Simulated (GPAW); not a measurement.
# Optical response of TiS2

Aim: the dielectric function of TiS2, and the optical constants that follow from it. The cell comes from an older database entry, whose edges can differ from later determinations, mostly by under a per cent.

Method: DFT, LDA, plane-wave PAW (GPAW data sets), scalar-relativistic, RPA, optical limit, in GPAW 26.7.0.

This is a report of a sequence of runs, with most program output left out.

The database entry behind the starting cell is an old determination (1949), so it need not match the best structure at ambient conditions.

## Step 1: The starting structure

It takes space group P-3m1 (No. 164, trigonal). Conventional cell: a = 3.412 Å, b = 3.412 Å, c = 5.695 Å, α = 90.00°, β = 90.00°, γ = 120.00°. Nearest to Ti lie 6 S at 2.43 Å. Nearest to S lie 3 Ti at 2.43 Å. Farther neighbours and most contacts between anions are not listed.

## Step 2: Ground state

The self-consistent density comes first; it also tells whether there is a gap, which decides the occupations and the need for a Drude term.

This step: DFT, LDA, plane-wave PAW (GPAW data sets), scalar-relativistic, ground state (GPAW 26.7.0).

Contents of gs.py:

```python
from ase import Atoms
from ase.dft.bandgap import bandgap
from gpaw import GPAW, PW, FermiDirac

atoms = Atoms(['Ti', 'S', 'S'],
              cell=[[3.411999999993, 0.000000000000, 0.000000000000],
                    [-1.705999999996, 2.954878677706, 0.000000000000],
                    [0.000000000000, 0.000000000000, 5.695000000000]],
              scaled_positions=[[0.000000000000, 0.000000000000, 0.000000000000],
                                [0.666666666667, 0.333333333333, 0.750000000000],
                                [0.333333333333, 0.666666666667, 0.250000000000]],
              pbc=[True, True, True])
atoms.calc = GPAW(mode=PW(500), xc='LDA', kpts={'size': (9, 9, 4), 'gamma': True},
                  occupations=FermiDirac(0.05), maxiter=150, txt='gs.txt')
print('energy (eV)', atoms.get_potential_energy())
print('Fermi level (eV)', atoms.calc.get_fermi_level())
print('valence electrons', atoms.calc.get_number_of_electrons())
print('gap (eV)', bandgap(atoms.calc, output=None)[0])
print('direct gap (eV)', bandgap(atoms.calc, direct=True, output=None)[0])
atoms.calc.write('gs.gpw')
```

Command:

```console
$ OMP_NUM_THREADS=1 python gs.py
```

Wall time 26 s (1 thread of Arm Neoverse V1, shared host); peak memory 0.16 GiB.

This step gave:

| Property | Result |
| --- | --- |
| energy | -20.82 eV |
| Fermi energy | 5.603 eV |
| electrons | 24 |

There are states at the Fermi level within the smearing, so the occupations stay smeared and the carriers get a Drude term.

## Step 3: Bands for the response

At the fixed density, many empty bands are solved on the mesh of the response, since the spectrum sums over them.

This step: DFT, LDA, plane-wave PAW (GPAW data sets), scalar-relativistic, bands at fixed density (GPAW 26.7.0).

Contents of nscf.py:

```python
from ase.dft.bandgap import bandgap
from gpaw import GPAW, FermiDirac

calc = GPAW('gs.gpw').fixed_density(kpts={'size': (18, 18, 12), 'gamma': True}, nbands=47, convergence={'bands': 41},
                                    occupations=FermiDirac(0.05), txt='nscf.txt')
print('gap (eV)', bandgap(calc, output=None)[0])
print('direct gap (eV)', bandgap(calc, direct=True, output=None)[0])
print('top band over the Fermi level (eV)', min(calc.get_eigenvalues(kpt=k)[40] for k in range(len(calc.get_ibz_k_points()))) - calc.get_fermi_level())
calc.write('full.gpw', mode='all')
```

Command:

```console
$ OMP_NUM_THREADS=1 python nscf.py
```

Run time: 10 min. Hardware: 1 thread; peak memory 0.72 GiB.

## Step 4: Dielectric function, RPA

Transitions between filled and empty bands, summed over the zone, give the optical response, so mesh, band count and broadening shape it.

The induced potential is part of this response.

This step: DFT, LDA, plane-wave PAW (GPAW data sets), scalar-relativistic, RPA, optical limit (GPAW 26.7.0).

Contents of df.py:

```python
from gpaw.response.df import DielectricFunction

df = DielectricFunction('full.gpw', frequencies={'type': 'nonlinear', 'domega0': 0.03, 'omega2': 8},
                        ecut=50,
                        eta=0.1,
                        nbands=41,
                        rate=0.03,
                        txt='df.txt')
for direction in ['x', 'z']:
    df.get_dielectric_function(xc='RPA', direction=direction, filename=f'df_{direction}.csv')
```

Command:

```console
$ OMP_NUM_THREADS=1 python df.py
```

Wall time 1.7 min (1 thread); peak memory 0.31 GiB.

Numbers from this step:

- main peak of the optical conductivity above 1 eV, first axis: 4.589 eV

Some rows of df_x.csv (energy; Re and Im without local fields; Re and Im with them):

```text
0.000000, 1733.346018, 0.000000, 1732.185967, 0.000000
0.555532, 20.247475, 8.083792, 19.056247, 7.792962
1.143969, 20.805372, 16.931847, 19.713599, 15.878520
1.768324, 0.967508, 22.409187, 1.883173, 22.179949
2.431988, 2.567294, 6.179948, 2.126472, 6.204424
3.138794, 5.528769, 8.544520, 4.848519, 8.381914
3.893091, 3.402629, 9.955882, 3.041565, 9.172959
4.699832, -1.215599, 9.660527, -0.829494, 9.299566
5.564682, -1.675060, 5.309276, -1.735828, 5.368160
6.494155, -1.592069, 3.030344, -1.890384, 2.990168
7.495775, 1.138203, 1.762645, 0.665016, 1.754247
8.578281, 2.334814, 3.515816, 1.421501, 3.140148
9.751884, 0.412236, 5.217957, 0.032254, 4.081643
11.028587, -0.297027, 4.146748, -0.334143, 2.553345
12.422601, -1.172964, 2.955691, -0.237795, 1.942977
13.950874, -1.516667, 1.871833, -0.394871, 1.797878
15.633783, -0.988650, 0.820983, -0.325716, 0.998027
17.496047, -0.468979, 0.517607, 0.018208, 0.851670
19.567954, -0.069681, 0.220933, -0.032691, 0.566416
```

Table of Im ε by photon energy; read off at these points:

```tsv
photon energy (eV)	E ∥ x	E ∥ z
0.50	8.59	1.37
0.81	14.9	4.43
1.00	12.1	5.46
1.31	18.2	6.89
1.50	21.8	5.52
1.66	24.4	5.22
2.00	14.9	3.87
2.50	6.07	2.63
3.00	8.21	2.64
3.50	8.87	3.91
4.00	9.43	3.58
4.29	10.1	3.88
4.50	9.92	3.71
5.00	7.57	3.79
5.50	5.62	4.39
6.00	4.90	3.79
6.50	2.97	2.81
7.00	1.85	4.03
7.50	1.76	3.20
8.00	2.26	3.70
8.50	3.12	5.12
9.00	3.83	7.09
9.50	4.04	5.61
10.00	3.50	4.08
10.50	2.69	2.87
11.00	2.55	2.94
11.50	2.24	2.89
12.00	2.06	2.20
12.50	1.97	2.24
13.00	1.80	2.07
13.50	1.91	1.93
14.00	1.78	2.08
14.50	1.61	1.95
15.00	1.30	1.63
15.50	1.03	1.46
16.00	0.950	1.21
16.50	0.889	1.08
17.00	0.900	0.867
17.50	0.853	0.821
18.00	0.896	0.953
18.50	0.831	0.973
19.00	0.744	0.913
19.50	0.579	0.705
```

The Re ε by photon energy:

```tsv
photon energy (eV)	E ∥ x	E ∥ z
1	19.2	8.70
2	-0.876	4.23
3	4.94	5.09
4	2.82	4.31
5	-1.75	3.87
6	-1.67	2.50
7	-0.704	2.81
8	1.39	3.21
9	1.26	1.74
10	-0.514	-1.05
11	-0.308	0.112
12	-0.315	-0.283
13	-0.258	-0.164
14	-0.395	-0.211
15	-0.554	-0.547
16	-0.221	-0.429
17	-0.0563	-0.213
18	-0.00442	0.0495
19	-0.139	-0.161
```

The reflectivity at normal incidence has structure finer than the step of the table below, so its rows give means over 0.5 eV, whole bins alone (the curve runs from 0.305 to 19.9 eV). Peaks (eV: height): E ∥ x 1.77: 54.0, 5.17: 43.7, 6.44: 43.2, 10.45: 31.3, 15.15: 30.3, 19.09: 23.6; E ∥ z 1.31: 30.0, 5.47: 21.8, 6.99: 20.1, 9.82: 35.3, 11.63: 28.6, 15.83: 28.3, 19.21: 24.5.

The reflectivity at normal incidence by photon energy; means over each step:

```tsv
photon energy (eV)	E ∥ x (%)	E ∥ z (%)
1.0	45.6	29.4
1.5	50.4	26.6
2.0	50.5	20.5
2.5	30.6	17.3
3.0	32.1	18.2
3.5	34.7	20.9
4.0	36.7	19.6
4.5	40.9	19.6
5.0	43.4	19.7
5.5	40.5	21.0
6.0	40.0	19.1
6.5	41.2	16.2
7.0	28.9	18.7
7.5	12.7	16.8
8.0	12.6	18.5
8.5	16.6	23.7
9.0	20.7	31.6
9.5	24.7	33.3
10.0	29.4	34.6
10.5	29.7	30.2
11.0	25.5	23.7
11.5	25.1	27.2
12.0	24.0	24.4
12.5	23.4	22.5
13.0	22.1	22.6
13.5	20.8	20.9
14.0	25.0	22.4
14.5	26.8	24.6
15.0	29.5	27.2
15.5	27.1	26.0
16.0	23.4	27.4
16.5	20.7	26.4
17.0	18.8	24.0
17.5	17.2	18.5
18.0	17.6	16.1
18.5	19.2	18.4
19.0	22.1	22.0
19.5	20.7	23.3
```

Values under 1 per cm are given as 1. Table of absorption coefficient by photon energy:

```tsv
photon energy (eV)	E ∥ x (1/cm)	E ∥ z (1/cm)
1.01	1.4e5	91441
1.99	5.7e5	1.7e5
3.02	4.7e5	1.8e5
3.98	7.5e5	3.2e5
4.98	1.1e6	4.4e5
6.02	1.1e6	6.1e5
6.99	8.3e5	7.2e5
8.03	6.5e5	7.5e5
9.02	1.1e6	1.6e6
10.03	1.4e6	1.6e6
11.03	1.3e6	1.3e6
12.02	1.3e6	1.4e6
13.00	1.3e6	1.4e6
14.04	1.5e6	1.5e6
14.96	1.5e6	1.6e6
16.03	1.3e6	1.5e6
16.96	1.2e6	1.3e6
18.05	1.2e6	1.2e6
18.97	1.3e6	1.4e6
```

The loss function −Im 1/ε at q → 0 has structure finer than the step of the table below, so its rows give means over 1 eV, whole bins alone (the curve runs from 0.305 to 19.9 eV). Peaks (eV: height): E ∥ x 7.2: 0.617; E ∥ z 17.4: 1.22.

Loss function −Im 1/ε at q → 0 against energy loss; means over each step:

```tsv
energy loss (eV)	E ∥ x	E ∥ z
1	0.0247	0.0534
2	0.0800	0.116
3	0.0950	0.0875
4	0.0958	0.114
5	0.127	0.129
6	0.192	0.178
7	0.453	0.168
8	0.336	0.146
9	0.249	0.145
10	0.275	0.235
11	0.402	0.349
12	0.474	0.419
13	0.545	0.475
14	0.534	0.490
15	0.679	0.564
16	0.992	0.727
17	1.13	1.06
18	1.14	1.08
19	1.39	1.13
```

Optical constants at common wavelengths, from n + ik = √ε:

```tsv
wavelength (nm)	n x	k x	R (%) x	1/α x	n z	k z	R (%) z	1/α z
1064	4.74	1.739	47.3	49 nm	3.00	1.012	29.5	84 nm
800	4.43	2.623	51.3	24 nm	2.52	1.101	25.9	58 nm
633	2.72	2.860	50.6	18 nm	2.23	0.872	20.3	58 nm
450	2.60	1.416	30.5	25 nm	2.22	0.601	17.2	60 nm
405	2.68	1.538	32.6	21 nm	2.35	0.596	18.8	54 nm
365	2.67	1.648	34.0	18 nm	2.44	0.701	20.8	41 nm
193	0.98	1.717	43.0	8.9 nm	1.81	0.805	15.2	19 nm
```

In reflection the computed colour is faintly orange: x = 0.353, y = 0.348, luminous reflectivity 30 %.

## Step 5: Outcome

```json
{"main peak of the optical conductivity above 1 eV, first axis": "4.59 eV"}
```

**Reading.** At this level (LDA, RPA) TiS2 is a metal; it reflects 42 % at 550 nm for E ∥ x. In reflection the computed colour is faintly orange: x = 0.353, y = 0.348, luminous reflectivity 30 %. The carriers' damping of 0.03 eV is typed, not computed; it shapes the response at the lowest energies. The run has no spin polarisation; magnetic order or correlation, untested here, could change the spectrum. The sum runs over mesh points, so small or evenly spaced maxima can still be ripples of the mesh. In this version of GPAW the matrix elements of the optical limit are incomplete, which can lower ε − 1 by up to a tenth where first-row anions or d states rule, and shift it by more in d metals. GPAW's carrier term has the form −ωp²/(ω + i·rate)², which damps like twice the rate and fails at low energy, so the curves leave the lowest energies out.

[Machine, clock and banner lines and Python warnings are left out of the logs.]

[Logs are printed without paths, hosts, clocks, repeated set-up lines and the standing remarks that a program may print on its own settings, such as how far it seeks lower states.]

[Hosts, paths, dates, database ids (printed as entryN), source tags and the programs' standing remarks are cut or masked in the printed files.]
